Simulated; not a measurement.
```
! title: Lattice dynamics of CsYbCl3 (Pm-3m)
! method: DFT PBEsol+U, scalar-relativistic, plane waves, PAW
! program: unnamed code
! settings of one run: cutoff 420 eV, 4×4×4 k-mesh, 2×2×2 q-mesh, fixed occupations, U eff Yb: 6.0 eV, Hubbard terms Yb f U_eff 6 eV
! cost: 4 runs, 60 s in all on 8 threads of Intel Xeon Platinum 8559C (Emerald Rapids), shared host (the runs of this entry)
! notes: The program’s warnings: vibrations at or below zero. Spin-orbit coupling is left out, which can matter for the heavy elements here. With the macroscopic field of the longitudinal modes the top of the zone-centre spectrum lies at 264 cm⁻¹, against 235 cm⁻¹ without it. These are harmonic frequencies at zero temperature: anharmonic shifts, linewidths and thermal expansion are left out.
! space group after relaxation (within 0.01 Å): Pm-3m
! volume per atom: 31.1 Å³
! gap on the k-mesh: 3.07 eV
! highest optical mode at the zone centre (no LO-TO term): 235 cm⁻¹
! top of the zone-centre spectrum with the field: 264 cm⁻¹
! lowest optical zone-centre mode: 35.7 cm⁻¹
! mean high-frequency dielectric constant: 3.01
! mean static dielectric constant: 13.6
! largest Born charge (third of the trace): 2.46 e
! lowest mode on the q mesh (acoustic modes at Γ apart): -30.1 cm⁻¹
! highest frequency on the path or at a solved wavevector: 276 cm⁻¹
! imaginary modes on the 2×2×2 q mesh: yes
CELL_PARAMETERS angstrom
5.37533 0.00000 0.00000
0.00000 5.37533 0.00000
0.00000 0.00000 5.37533
ATOMIC_POSITIONS crystal
Cs 0.00000 0.00000 0.00000
Yb 0.50000 0.50000 0.50000
Cl 0.50000 0.50000 0.00000
Cl 0.50000 0.00000 0.50000
Cl 0.00000 0.50000 0.50000
```

[Logs are printed without paths, hosts, clocks, repeated set-up lines and the standing remarks that a program may print on its own settings, such as how far it seeks lower states.]

[Hosts, paths, dates, database ids (printed as entryN), source tags and the programs' standing remarks are cut or masked in the printed files.]
